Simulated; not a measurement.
# Charge state 0 of Sb_F in MgF2 (P4_2/mnm)

Aim: the structure, spin and electronic states of Sb_F in MgF2 (P4_2/mnm) with charge 0. The model is a cell of 72 host atoms with 1 F taken out and 1 Sb put in.

Method: plane-wave PAW DFT, PBEsol; relaxation and single points of a defect supercell.

## Step 1: Starting point

The cell holds 72 atoms: 24 Mg, 47 F and 1 Sb. Cell: a = 9.279 Å, b = 9.279 Å, c = 9.191 Å, α = 90.0°, β = 90.0°, γ = 90.0°. It derives from MgF2 (space group P4_2/mnm). Nearest the centre at fractional (0.402, 0.598, 0.500): Sb28 at 0.00 Å, Mg25 at 1.99 Å, Mg62 at 2.00 Å, Mg68 at 2.00 Å, F48 at 2.58 Å, F35 at 2.82 Å, F9 at 2.82 Å, F29 at 2.82 Å.

As a file:

```xyz
72
Lattice="9.2787 0.0000 0.0000 0.0000 9.2787 0.0000 0.0000 0.0000 9.1909" Properties=species:S:1:pos:R:3 pbc="T T T"
Mg    2.3197    2.3197    1.5318
Mg    0.0000    0.0000    0.0000
F     3.2315    3.2315    0.0000
F     3.7276    0.9118    1.5318
F     1.4079    1.4079    0.0000
F     0.9118    3.7276    1.5318
Mg    2.3197    2.3197    4.5955
Mg    0.0000    0.0000    3.0636
F     3.2315    3.2315    3.0636
F     3.7276    0.9118    4.5955
F     1.4079    1.4079    3.0636
F     0.9118    3.7276    4.5955
Mg    2.3197    2.3197    7.6591
Mg    0.0000    0.0000    6.1273
F     3.2315    3.2315    6.1273
F     3.7276    0.9118    7.6591
F     1.4079    1.4079    6.1273
F     0.9118    3.7276    7.6591
Mg    2.3197    6.9591    1.5318
Mg    0.0000    4.6394    0.0000
F     3.2315    7.8709    0.0000
F     3.7276    5.5512    1.5318
F     1.4079    6.0472    0.0000
F     0.9118    8.3669    1.5318
Mg    2.3197    6.9591    4.5955
Mg    0.0000    4.6394    3.0636
F     3.2315    7.8709    3.0636
Sb    3.7276    5.5512    4.5955
F     1.4079    6.0472    3.0636
F     0.9118    8.3669    4.5955
Mg    2.3197    6.9591    7.6591
Mg    0.0000    4.6394    6.1273
F     3.2315    7.8709    6.1273
F     3.7276    5.5512    7.6591
F     1.4079    6.0472    6.1273
F     0.9118    8.3669    7.6591
Mg    6.9591    2.3197    1.5318
Mg    4.6394    0.0000    0.0000
F     7.8709    3.2315    0.0000
F     8.3669    0.9118    1.5318
F     6.0472    1.4079    0.0000
F     5.5512    3.7276    1.5318
Mg    6.9591    2.3197    4.5955
Mg    4.6394    0.0000    3.0636
F     7.8709    3.2315    3.0636
F     8.3669    0.9118    4.5955
F     6.0472    1.4079    3.0636
F     5.5512    3.7276    4.5955
Mg    6.9591    2.3197    7.6591
Mg    4.6394    0.0000    6.1273
F     7.8709    3.2315    6.1273
F     8.3669    0.9118    7.6591
F     6.0472    1.4079    6.1273
F     5.5512    3.7276    7.6591
Mg    6.9591    6.9591    1.5318
Mg    4.6394    4.6394    0.0000
F     7.8709    7.8709    0.0000
F     8.3669    5.5512    1.5318
F     6.0472    6.0472    0.0000
F     5.5512    8.3669    1.5318
Mg    6.9591    6.9591    4.5955
Mg    4.6394    4.6394    3.0636
F     7.8709    7.8709    3.0636
F     8.3669    5.5512    4.5955
F     6.0472    6.0472    3.0636
F     5.5512    8.3669    4.5955
Mg    6.9591    6.9591    7.6591
Mg    4.6394    4.6394    6.1273
F     7.8709    7.8709    6.1273
F     8.3669    5.5512    7.6591
F     6.0472    6.0472    6.1273
F     5.5512    8.3669    7.6591
```

Known beforehand: the electronic dielectric constant, (2.03, 2.03, 2.06), and the static one, (5.73, 5.73, 4.84), from a response run on this crystal (DFPT, PBEsol) at that run's own cell.

The cell's shortest repeat is 9.2 Å.

The run is spin-polarised, with the moment locked to 2 μB.

## Step 2: Relaxing the atoms, PBEsol

Each atom starts 0.05 Å or so off its site in a random direction: a symmetric start keeps its symmetry, and would miss off-centre moves and Jahn–Teller distortions. Forces are taken at one point at (¼, ¼, ¼). The moment is locked at 2 μB to get this spin state; other moments, where tried, are runs of their own.

q0_M2.relax/input.yaml

```yaml
crystal:
  lattice:
    - [4.63936861, 0.0, 0.0]
    - [0.0, 4.63936861, 0.0]
    - [0.0, 0.0, 3.06364118]
  atoms:
    - { symbol: Mg, position: [0.5, 0.5, 0.5] }
    - { symbol: Mg, position: [0.0, 0.0, 0.0] }
    - { symbol: F, position: [0.69653738, 0.69653738, 0.0] }
    - { symbol: F, position: [0.80346262, 0.19653738, 0.5] }
    - { symbol: F, position: [0.30346262, 0.30346262, 0.0] }
    - { symbol: F, position: [0.19653738, 0.80346262, 0.5] }
  supercell: [2, 2, 3]
  defects: [{ substitution: { at: 27, symbol: Sb } }]
basis:
  ecutwfc: 420
  xc_grid: 2
hamiltonian:
  xc: pbesol
  pseudopotentials: { kind: paw, paw: { folder: soft_1 }, xc_functional: pbe }
kpoints:
  mp_grid: { grid: [1, 1, 1], shift: [0.25, 0.25, 0.25] }
magnetization:
  spin_polarized: true
  initial_magnetization: 2
  spin_locking: { lock_magnetization: hard }
scf:
  occupations: { method: fixed }
  max_iter: 100
output:
  forces: true
  charged_corrections: { epsilon: [2.03, 2.03, 2.06], static_epsilon: [5.73, 5.73, 4.84] }
relax:
  f_tol: 0.02
  max_steps: 80
  random_displacement: { amplitude: 0.05, seed: 7307 }
checkpoint:
  write: "../q0_M2.relax.run"
  compress: false
  write_wavefunctions: true
  write_every: 100000
```

The run is started by

```bash
$ dft run input.yaml --threads 4 --pin off --max-ram 15073MiB --backend cpu --events-out ev --progress --plain --runs-dir out
```

Numbers of over 12 decimals in the logs are rounded to 6 here.

Log:

```text
[... repeated set-up lines and file paths are left out, and long positions are rounded to six places ...]
Engine: dft, x86_64-unknown-linux-gnu
Pseudopotentials: kind: paw
Pseudopotential: Mg, paw, valence charge 10, recommended cutoff 420 eV (normal), soft_1/Mg.paw
Pseudopotential: F, paw, valence charge 7, recommended cutoff 420 eV (normal), soft_1/F.paw
Pseudopotential: Sb, paw, valence charge 15, recommended cutoff 420 eV (normal), soft_1/Sb.paw
Functional definition: PBEsol
  exchange = pbesol_x
  correlation = pbesol_c
Crystal: 72 atoms, lattice volume = 791.292 Å³
Basis set: ecut = 420 eV, 15483 PW (Γ), exchange–correlation on 128×128×128 points (8 copies of the dense FFT grid, shifted against one another)
Bands: 365, of which v1, the nominal top of the filled ones, is band 292 counted from 1 (291 counted from 0)
Symmetry: 1 space group operations
k-points: 1
Non-local potential: Mg, projectors of the file, l = 0: 3, l = 1: 2, l = 2: 1
Non-local potential: F, projectors of the file, l = 0: 2, l = 1: 2, l = 2: 1
Non-local potential: Sb, projectors of the file, l = 0: 2, l = 1: 2, l = 2: 2, l = 3: 1
PAW form: soft (Blöchl's): semilocal exchange-correlation on the pseudo side does not see the compensation charge
PAW frozen core: Mg, regenerated for the run's functional, and the local potential with it (the file was generated under x = pbe(κ = 0.804, μ = 0.219515), c = pbe(β = 0.066725))
PAW frozen core: F, regenerated for the run's functional, and the local potential with it (the file was generated under x = pbe(κ = 0.804, μ = 0.219515), c = pbe(β = 0.066725))
PAW frozen core: Sb, regenerated for the run's functional, and the local potential with it (the file was generated under x = pbe(κ = 0.804, μ = 0.219515), c = pbe(β = 0.066725))
PAW one-centre angular grid: Mg, 110 points (default); XC on 64 Gauss nodes
PAW one-centre angular grid: F, 110 points (default); XC on 64 Gauss nodes
PAW one-centre angular grid: Sb, 590 points (default); XC on 64 Gauss nodes
Initial density: superposition of atomic densities (chi_scale 0.1, normalization cell, long waves 16 % of neutral atoms (reshape's long-wave potential 1.16 eV rms, cloud 1.98 Å wide))
Starting moments: Σ|m| = 2 μB on 72 of 72 sites
Initial wavefunctions: pseudopotential atomic-orbital guess
Functional: x = pbesol(κ = 0.804, μ = 0.123457), c = pbesol(β = 0.046)
SCF iter   1: F=—  HF=-90069.163949 eV  |F-HF|=—  |Δ(HF+E_count)|=         —  Δρ=7.09e-2 (↑6.34e-2 ↓7.09e-2)  dr2=1.71e2  dr2_m=7.43e-1  M=2.000 μB ∫|m|=2.103 μB  β_m=0.30  ethr=3.10e-3  ⟨swp⟩=7.0  Hψ=2230  notcnv=0  defer=136
preconditioner: auto → Resta (q_TF=auto, 2.594 Å⁻¹)  ε∞=3.1  [insulator: Δε(μ)=0.102 eV  Ē_g=17.645 eV  n_scr=250 (ndim 8)  ℏωp=25.8 eV  f_vac=0.005  ε∞_Penn≈3.1]
spin=Collinear: Resta preconditioning applied to the charge; magnetization (m = ρ↑ − ρ↓) channel mixes plain (no charge-response kernel on spin).
SCF iter   2: F=—  HF=-90032.624761 eV  |F-HF|=—  |Δ(HF+E_count)|=    3.65e1  Δρ=3.81e-2 (↑3.48e-2 ↓3.81e-2)  dr2=5.46e1  dr2_m=2.29e-1  M=2.000 μB ∫|m|=2.109 μB  β_m=0.45  ethr=3.10e-3  ⟨swp⟩=3.5  Hψ=1334  notcnv=0  defer=140
SCF iter   3: F=—  HF=-90020.525638 eV  |F-HF|=—  |Δ(HF+E_count)|=    1.21e1  Δρ=1.83e-2 (↑1.54e-2 ↓1.83e-2)  dr2=7.39e0  dr2_m=2.57e-1  M=2.000 μB ∫|m|=2.176 μB  β_m=0.50  ethr=3.10e-3  ⟨swp⟩=3.5  Hψ=1336  notcnv=0  defer=140
SCF iter   4: F=—  HF=-90019.261983 eV  |F-HF|=—  |Δ(HF+E_count)|=    1.26e0  Δρ=6.86e-3 (↑6.52e-3 ↓6.86e-3)  dr2=1.42e0  dr2_m=5.53e-2  M=2.000 μB ∫|m|=2.131 μB  β_m=0.59  ethr=1.26e-3  ⟨swp⟩=3.0  Hψ=1323  notcnv=0  defer=140
SCF iter   5: F=—  HF=-90019.053983 eV  |F-HF|=—  |Δ(HF+E_count)|=   2.08e-1  Δρ=2.11e-3 (↑1.83e-3 ↓2.11e-3)  dr2=1.38e-1  dr2_m=3.19e-3  M=2.000 μB ∫|m|=2.089 μB  β_m=0.66  ethr=2.43e-4  ⟨swp⟩=2.5  Hψ=1077  notcnv=0  defer=140
SCF iter   6: F=—  HF=-90019.060472 eV  |F-HF|=—  |Δ(HF+E_count)|=   6.49e-3  Δρ=8.58e-4 (↑7.59e-4 ↓8.58e-4)  dr2=1.58e-2  dr2_m=4.23e-4  M=2.000 μB ∫|m|=2.072 μB  β_m=0.74  ethr=2.37e-5  ⟨swp⟩=3.0  Hψ=1182  notcnv=0  defer=142
SCF iter   7: F=—  HF=-90019.067590 eV  |F-HF|=—  |Δ(HF+E_count)|=   7.12e-3  Δρ=4.26e-4 (↑3.80e-4 ↓4.26e-4)  dr2=3.62e-3  dr2_m=5.92e-5  M=2.000 μB ∫|m|=2.068 μB  β_m=0.72  ethr=2.70e-6  ⟨swp⟩=2.5  Hψ=991  notcnv=0  defer=142
SCF iter   8: F=—  HF=-90019.070338 eV  |F-HF|=—  |Δ(HF+E_count)|=   2.75e-3  Δρ=1.31e-4 (↑1.03e-4 ↓1.31e-4)  dr2=3.06e-4  dr2_m=1.11e-5  M=2.000 μB ∫|m|=2.066 μB  β_m=0.74  ethr=6.19e-7  ⟨swp⟩=2.0  Hψ=1116  notcnv=0  defer=142
SCF iter   9: F=—  HF=-90019.070490 eV  |F-HF|=—  |Δ(HF+E_count)|=   1.52e-4  Δρ=5.34e-5 (↑4.48e-5 ↓5.34e-5)  dr2=4.91e-5  dr2_m=1.46e-6  M=2.000 μB ∫|m|=2.066 μB  β_m=0.75  ethr=5.23e-8  ⟨swp⟩=2.0  Hψ=986  notcnv=0  defer=142
SCF iter  10: F=—  HF=-90019.070518 eV  |F-HF|=—  |Δ(HF+E_count)|=   2.78e-5  Δρ=2.45e-5 (↑1.82e-5 ↓2.45e-5)  dr2=9.84e-6  dr2_m=3.18e-7  M=2.000 μB ∫|m|=2.066 μB  β_m=0.69  ethr=1.71e-9  ⟨swp⟩=4.0  Hψ=2298  notcnv=0
SCF iter  11: F=-90019.070521 eV  HF=-90019.070520 eV  |F-HF|=5.13e-7  |Δ(HF+E_count)|=   2.21e-6  Δρ=4.71e-6 (↑4.64e-6 ↓4.71e-6)  dr2=4.91e-7  dr2_m=1.75e-8  M=2.000 μB ∫|m|=2.066 μB  ethr=1.68e-9  ⟨swp⟩=3.5  Hψ=1911  notcnv=0
SCF 1 converged in 11 iterations: F = -90019.070521 eV  dr2 = 4.91e-7
  greatest PAW one-centre occupation: 1.001 electrons in one spin orbital (limit 2), on the Mg atom at site 67 (counted from 0), in its partial waves of l = 1
relax step   1: F+E_penalty+E_count = -90019.07052094 eV  Δ(F+E_penalty+E_count) = +0.000e0 eV  max|allowed force component| = 1.291e1 eV/Å  Δτ_max = 0.0000 Å  (11 SCF iters, dr2 threshold 1.00e-5 eV, accepted)
[... the SCF cycles and remarks between the steps are left out from here to the last step ...]
relax step   2: F+E_penalty+E_count = -90024.95612836 eV  Δ(F+E_penalty+E_count) = -5.886e0 eV  max|allowed force component| = 5.047e0 eV/Å  Δτ_max = 0.1953 Å  (8 SCF iters, dr2 threshold 1.00e-4 eV, accepted)
relax step   3: F+E_penalty+E_count = -90027.79279153 eV  Δ(F+E_penalty+E_count) = -2.837e0 eV  max|allowed force component| = 1.371e0 eV/Å  Δτ_max = 0.1985 Å  (7 SCF iters, dr2 threshold 1.00e-4 eV, accepted)
relax step   4: F+E_penalty+E_count = -90029.17134051 eV  Δ(F+E_penalty+E_count) = -1.379e0 eV  max|allowed force component| = 4.583e-1 eV/Å  Δτ_max = 0.2000 Å  (6 SCF iters, dr2 threshold 1.00e-4 eV, accepted)
relax step   5: F+E_penalty+E_count = -90029.31487747 eV  Δ(F+E_penalty+E_count) = -1.435e-1 eV  max|allowed force component| = 1.789e-1 eV/Å  Δτ_max = 0.1242 Å  (6 SCF iters, dr2 threshold 1.55e-5 eV, accepted)
relax step   6: F+E_penalty+E_count = -90029.31874510 eV  Δ(F+E_penalty+E_count) = -3.868e-3 eV  max|allowed force component| = 2.389e-1 eV/Å  Δτ_max = 0.1815 Å  (7 SCF iters, dr2 threshold 3.58e-6 eV, accepted)
relax step   7: F+E_penalty+E_count = -90029.33147138 eV  Δ(F+E_penalty+E_count) = -1.273e-2 eV  max|allowed force component| = 1.417e-1 eV/Å  Δτ_max = 0.0440 Å  (6 SCF iters, dr2 threshold 8.70e-6 eV, accepted)
relax step   8: F+E_penalty+E_count = -90029.34467588 eV  Δ(F+E_penalty+E_count) = -1.320e-2 eV  max|allowed force component| = 1.513e-1 eV/Å  Δτ_max = 0.1421 Å  (7 SCF iters, dr2 threshold 7.05e-6 eV, accepted)
relax step   9: F+E_penalty+E_count = -90029.37938296 eV  Δ(F+E_penalty+E_count) = -3.471e-2 eV  max|allowed force component| = 2.204e-1 eV/Å  Δτ_max = 0.2000 Å  (7 SCF iters, dr2 threshold 8.05e-6 eV, accepted)
relax step  10: F+E_penalty+E_count = -90029.38519423 eV  Δ(F+E_penalty+E_count) = -5.811e-3 eV  max|allowed force component| = 4.925e-1 eV/Å  Δτ_max = 0.1950 Å  (6 SCF iters, dr2 threshold 4.86e-5 eV, accepted)
relax step  11: F+E_penalty+E_count = -90029.40528057 eV  Δ(F+E_penalty+E_count) = -2.009e-2 eV  max|allowed force component| = 1.926e-1 eV/Å  Δτ_max = 0.0680 Å  (5 SCF iters, dr2 threshold 1.00e-4 eV, accepted)
relax step  12: F+E_penalty+E_count = -90029.47909962 eV  Δ(F+E_penalty+E_count) = -7.382e-2 eV  max|allowed force component| = 5.178e-1 eV/Å  Δτ_max = 0.2000 Å  (7 SCF iters, dr2 threshold 5.68e-6 eV, accepted)
relax step  13: F+E_penalty+E_count = -90029.61405233 eV  Δ(F+E_penalty+E_count) = -1.350e-1 eV  max|allowed force component| = 5.347e-1 eV/Å  Δτ_max = 0.2000 Å  (6 SCF iters, dr2 threshold 4.10e-5 eV, accepted)
relax step  14: F+E_penalty+E_count = -90029.78574472 eV  Δ(F+E_penalty+E_count) = -1.717e-1 eV  max|allowed force component| = 4.811e-1 eV/Å  Δτ_max = 0.1938 Å  (5 SCF iters, dr2 threshold 1.00e-4 eV, accepted)
relax step  15: F+E_penalty+E_count = -90029.92529935 eV  Δ(F+E_penalty+E_count) = -1.396e-1 eV  max|allowed force component| = 1.930e-1 eV/Å  Δτ_max = 0.1770 Å  (6 SCF iters, dr2 threshold 1.00e-4 eV, accepted)
relax step  16: F+E_penalty+E_count = -90030.01267086 eV  Δ(F+E_penalty+E_count) = -8.737e-2 eV  max|allowed force component| = 3.992e-1 eV/Å  Δτ_max = 0.2000 Å  (7 SCF iters, dr2 threshold 5.99e-6 eV, accepted)
relax step  17: F+E_penalty+E_count = -90029.81714370 eV  Δ(F+E_penalty+E_count) = +1.955e-1 eV  max|allowed force component| = 8.796e-1 eV/Å  Δτ_max = 0.2000 Å  (6 SCF iters, dr2 threshold 2.56e-5 eV, rejected (line search))
relax step  18: F+E_penalty+E_count = -90030.04135864 eV  Δ(F+E_penalty+E_count) = -2.869e-2 eV  max|allowed force component| = 9.435e-2 eV/Å  Δτ_max = 0.0643 Å  (8 SCF iters, accepted)
relax step  19: F+E_penalty+E_count = -90030.04318123 eV  Δ(F+E_penalty+E_count) = -1.823e-3 eV  max|allowed force component| = 1.129e-2 eV/Å  Δτ_max = 0.0208 Å  (6 SCF iters, dr2 threshold 5.56e-7 eV, accepted)
iter 1 solved again at ethr=1.43e-11 eV; its pass at ethr=3.10e-3 eV (dr2=8.36e-8 eV) is discarded
SCF iter   1: F=—  HF=-90030.043181 eV  |F-HF|=—  |Δ(HF+E_count)|=         —  Δρ=2.12e-6 (↑2.06e-6 ↓2.12e-6)  dr2=8.38e-8  dr2_m=2.71e-10  M=2.000 μB ∫|m|=2.048 μB  β_m=0.30  ethr=1.43e-11  ⟨swp⟩=1.0  Hψ=1786  notcnv=0  defer=136
SCF iter   2: F=-90030.043181 eV  HF=-90030.043181 eV  |F-HF|=4.37e-11  |Δ(HF+E_count)|=   1.20e-8  Δρ=9.25e-7 (↑8.98e-7 ↓9.25e-7)  dr2=2.11e-8  dr2_m=1.31e-10  M=2.000 μB ∫|m|=2.048 μB  ethr=1.43e-11  ⟨swp⟩=3.0  Hψ=1610  notcnv=0
SCF 20 converged in 2 iterations: F = -90030.043181 eV  dr2 = 2.11e-8
relax step  20: F+E_penalty+E_count = -90030.04318126 eV  Δ(F+E_penalty+E_count) = -3.404e-8 eV  max|allowed force component| = 1.128e-2 eV/Å  Δτ_max = 0.0000 Å  (2 SCF iters, accepted)
NSCF: frozen V_eff on 1 k-points
the band table was solved once a step of the walk had ended and its energy, with any forces and stress, was formed, with the checks that follow a solve (3023 applications of the Hamiltonian). They found nothing against the state; [...]
SCF converged after 2 iterations
Magnetization: 2.0000 μB (293.0000 up, 291.0000 down)
Absolute magnetization: 2.0505 μB (∫|ρ↑−ρ↓|, with the PAW one-centre terms)
Spin contamination: 0.0038 ħ² per cell (⟨S²⟩ above its minimum at these occupations)
Per-site moments (μB) at R_I (Å): [(5.256319575360224e-5, 0.816190), (1.5383460635798675e-5, 0.808620), (0.000341757, 0.819051), [... 69 left out ...]
Free energy (F): -90030.043181 eV
Harris-Foulkes:  -90030.043181 eV  (|F-HF|=4.37e-11)
Internal energy: -90030.043181 eV  (E = F + TS)
E sigma→0 (E₀):  -90030.043181 eV
Fermi energy:    7.050591 (↑ 7.050591, ↓ 6.780117) eV
--- Per-component energies (eV) ---
  E_band       = -9827.776738
  E_kinetic    = 11233.830476
  E_local      = -66844.813423  (includes V_loc(G=0)·N_el)
  E_nonlocal   = 9195.562081
  E_hartree    = 23473.283480
  E_xc         = -4336.428458
  E_vxc        = -5565.670125  (∫ρ·V_xc dr)
  E_paw        = -20743.565299  (= ΣΔE_a)
  E_vpaw       = -4793.279936  (= ΣTr[D̂ρ^β])
  E_aug_tail   = 0.028161  (compensation charges beyond the density's cutoff)
  E_ewald      = -42011.679554
  E_core_change = 3.739356  (= ΣΔE_core)
  E_smearing   = -0.000000  (= −TS)
  E_closure    = 0.000000  (closes the sum)
  Σ components = -90030.043181   (vs F -90030.043181, Δ=0.00e0)
--- Forces (eV/Å), atoms counted from 1 ---
  atom   1  Mg     0.00281779     0.00231308     0.00032950
  atom   2  Mg     0.00088154    -0.00087474     0.00020522
  [... 12 atoms left out ...]
  atom  15  F     -0.00463896     0.00388987    -0.00010525
  [... 9 atoms left out ...]
  atom  25  Mg    -0.00893366     0.00774119     0.00051811
  [... 2 atoms left out ...]
  atom  28  Sb    -0.00695938    -0.00854169     0.00260616
  atom  29  F     -0.00018218    -0.00612899     0.01038642
  [... 3 atoms left out ...]
  atom  33  F      0.00812140     0.00341040     0.00584962
  [... 1 atom left out ...]
  atom  35  F     -0.00131909    -0.00713724    -0.01127934
  [... 12 atoms left out ...]
  atom  48  F      0.00006564     0.00507554    -0.00034524
  [... 13 atoms left out ...]
  atom  62  Mg     0.00102204    -0.00576990    -0.00352891
  [... 5 atoms left out ...]
  atom  68  Mg     0.00324271    -0.00430856     0.00200140
  [... 2 atoms left out ...]
  atom  71  F     -0.00137592     0.00033138    -0.00426028
  [... 1 atom left out ...]
  max |Σ_I F_I| component: 8.35e-5 eV/Å
--- Band table (eV) ---
  k-point 0 ↑: bands = ["-68.1812", "-68.1310", "-68.1302", "-68.0472", [... 357 left out ...] "18.2052", "18.2297", "18.2827", "18.3111"]
  k-point 0 ↓: bands = ["-68.1809", "-68.1309", "-68.1301", "-68.0486", [... 357 left out ...] "18.2450", "18.2491", "18.3073", "18.3579"]
--- Relaxed structure (20 steps of the walk, 19 accepted, 0 SCFs on fresh bases) ---
  F+E_penalty+E_count = -90030.04318126 eV   max|allowed force component| = 1.128e-2 eV/Å
  atoms:
    - { symbol: Mg, position: [0.251138, 0.242313, 0.164295] }
    - { symbol: Mg, position: [-0.000923, -0.003630, -0.000696] }
    [... 12 atoms left out ...]
    - { symbol: F, position: [0.359697, 0.327782, 0.670385] }
    [... 9 atoms left out ...]
    - { symbol: Mg, position: [0.277555, 0.902281, 0.499291] }
    [... 2 atoms left out ...]
    - { symbol: Sb, position: [0.327462, 0.625927, 0.499229] }
    - { symbol: F, position: [0.125859, 0.653616, 0.298231] }
    [... 3 atoms left out ...]
    - { symbol: F, position: [0.345015, 0.887961, 0.698053] }
    [... 1 atom left out ...]
    - { symbol: F, position: [0.125777, 0.653668, 0.700443] }
    [... 12 atoms left out ...]
    - { symbol: F, position: [0.606527, 0.394664, 0.499349] }
    [... 13 atoms left out ...]
    - { symbol: Mg, position: [0.513363, 0.481536, 0.324115] }
    [... 5 atoms left out ...]
    - { symbol: Mg, position: [0.513268, 0.481505, 0.674555] }
    [... 2 atoms left out ...]
    - { symbol: F, position: [0.654335, 0.644064, 0.667957] }
    [... 1 atom left out ...]
```

Run time: 8.3 min. Hardware: 4 threads of Intel Xeon Platinum 8175M at 2.50GHz (Skylake/Cascade Lake), shared host; peak memory 3.3 GiB.

Step by step:

| step | energy less that of the first step (eV) | largest force component (eV/Å) |
| --- | --- | --- |
| 1 | 0.0000 | 12.9060 |
| 2 | -5.8856 | 5.0466 |
| 3 | -8.7223 | 1.3712 |
| 4 | -10.1008 | 0.4583 |
| 5 | -10.2444 | 0.1789 |
| 6 | -10.2482 | 0.2389 |
| 7 | -10.2609 | 0.1417 |
| 8 | -10.2742 | 0.1513 |
| 9 | -10.3089 | 0.2204 |
| 10 | -10.3147 | 0.4925 |
| 11 | -10.3348 | 0.1926 |
| 12 | -10.4086 | 0.5178 |
| 13 | -10.5435 | 0.5347 |
| 14 | -10.7152 | 0.4811 |
| 15 | -10.8548 | 0.1930 |
| 16 | -10.9422 | 0.3992 |
| 17 | -10.7466 | 0.8796 |
| 18 | -10.9708 | 0.0944 |
| 19 | -10.9727 | 0.0113 |
| 20 | -10.9727 | 0.0113 |

Relaxation step 17 was tried and not accepted.

The atoms that moved most (Å, from the sites as typed, ahead of the random displacement, the mean shift of all atoms taken out):

| atom | dx | dy | dz | length |
| --- | --- | --- | --- | --- |
| Mg25 | 0.254 | 1.411 | 0.000 | 1.434 |
| Sb28 | -0.691 | 0.255 | -0.001 | 0.736 |
| F27 | -0.032 | 0.368 | -0.295 | 0.473 |
| F33 | -0.032 | 0.366 | 0.295 | 0.471 |
| F35 | -0.242 | 0.016 | 0.317 | 0.399 |
| F29 | -0.242 | 0.016 | -0.316 | 0.398 |
| Mg62 | 0.122 | -0.173 | -0.078 | 0.226 |
| Mg68 | 0.122 | -0.173 | 0.079 | 0.226 |

The largest force component ends at 0.0113 eV/Å, within the tolerance of 0.02 eV/Å. The energy fell by 10.97 eV, counted from the randomly displaced start.

Neighbours of Sb28 at the end:

```
atom  distance (Å)
Mg25         2.606
 F29         2.642
 F35         2.644
Mg62         2.713
Mg68         2.714
 F33         3.046
 F27         3.046
 F12         3.091
```

[end of part 1 of 2]

[Logs are printed without paths, hosts, clocks, repeated set-up lines and the standing remarks that a program may print on its own settings, such as how far it seeks lower states.]

[Hosts, paths, dates, database ids (printed as entryN), source tags and the programs' standing remarks are cut or masked in the printed files.]

[A defect's name tells the site on which it was built; relaxed atoms can leave that site.]

[For some hosts the program warned that the k-mesh of the response run may be too coarse for force constants and the static dielectric constant; such warnings are not shown here.]
